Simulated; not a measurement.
# Hf (P6_3/mmc, 2 atoms in the cell): mode 4 E2g against volume, fitted and tested on a withheld row

System: Hf (P6_3/mmc, 2 atoms in the cell), 2 Hf in the cell. From the study “Phonons of Hf (P6_3/mmc, 2 atoms in the cell) against volume”.

Method: DFT LDA, scalar-relativistic, plane waves, PAW; PAW set soft_1. Settings shared by all rows: cutoff 420 eV, 15×15×8 k-mesh. These are harmonic frequencies at zero temperature: anharmonic shifts, linewidths and thermal expansion are left out. Spin-orbit coupling is left out, which can matter for the heavy elements here. The PAW files were made for PBE; the program adapts parts of them to the functional of the run, but their partial waves stay those of PBE, an approximation that was not tested in this session. Only the zone centre was solved, so an instability at another wavevector cannot show here.

Each mode is tracked from rest by its pattern, and modes that stay within 0.3 cm⁻¹ of each other stand once; shape and atoms are relaxed in each cell where symmetry leaves them free; all runs use 15×15×8 k points and Methfessel-Paxton smearing of 0.2 eV.

Computed values, one withheld:

| volume (Å³/atom) | mode 4 E2g (cm⁻¹) |
| --- | --- |
| 18.746 | 59.08 |
| 19.162 | 62.60 |
| 19.579 | 65.93 |
| 19.995 | 68.81 |
| 20.412 | 71.15 |
| 20.62 | 72.10 |
| 20.828 | 72.94 |
| 21.245 | ? |
| 21.662 | 75.08 |
| 22.078 | 75.61 |

Q: Fit the rows given and predict the mode 4 E2g at volume = 21.245 Å³/atom.

**Law.** A mode obeys ln ω = const − γ ln V where its Grüneisen parameter γ is constant; over this range γ drifts, so a cubic in u = ln(V/20.62) is fitted. In symbols, ln ω = c0 + c1 u + c2 u² + c3 u³, with mode 4 E2g in cm⁻¹.

**Fit.** Least squares on 9 rows gives c0 = 4.2779, c1 = 1.2731, c2 = -8.60569 and c3 = 0.37262.

| volume (Å³/atom) | ln ω | computed | fit | computed − fit |
| --- | --- | --- | --- | --- |
| 18.746 | 4.0789 | 59.08 | 59.036 | 0.044 |
| 19.162 | 4.1368 | 62.60 | 62.685 | -0.085 |
| 19.579 | 4.1886 | 65.93 | 65.944 | -0.014 |
| 19.995 | 4.2313 | 68.81 | 68.755 | 0.055 |
| 20.412 | 4.2648 | 71.15 | 71.101 | 0.049 |
| 20.62 | 4.2781 | 72.10 | 72.089 | 0.011 |
| 20.828 | 4.2896 | 72.94 | 72.953 | -0.013 |
| 21.662 | 4.3186 | 75.08 | 75.173 | -0.093 |
| 22.078 | 4.3256 | 75.61 | 75.553 | 0.057 |

At u = 0 the slope gives γ = −c1 = -1.27, and γ changes by −2 c2 = 17.2 per unit of ln V.

**Prediction.** At volume = 21.245 Å³/atom, the fit gives ln ω = 4.3083, so the law predicts 74.310 cm⁻¹. The computed value is 74.22 cm⁻¹, 0.090 below the prediction (0.1 % of it). The row lies between fitted rows, so this is an interpolation.

Measured cost of this study's runs, whether or not they are used above (LDA, Hf, 2 atoms, k-mesh 15×15×8, cutoff 420 eV), all on 4 threads of Intel Xeon at 2.60GHz (Ice Lake), shared host:

| run | runs | wall time |
| --- | --- | --- |
| cell relaxation | 11 | 7.7 to 14 s each |
| DFPT phonons | 10 | 26 to 28 s each |

[Hosts, paths, dates, database ids (printed as entryN), source tags and the programs' standing remarks are cut or masked in the printed files.]
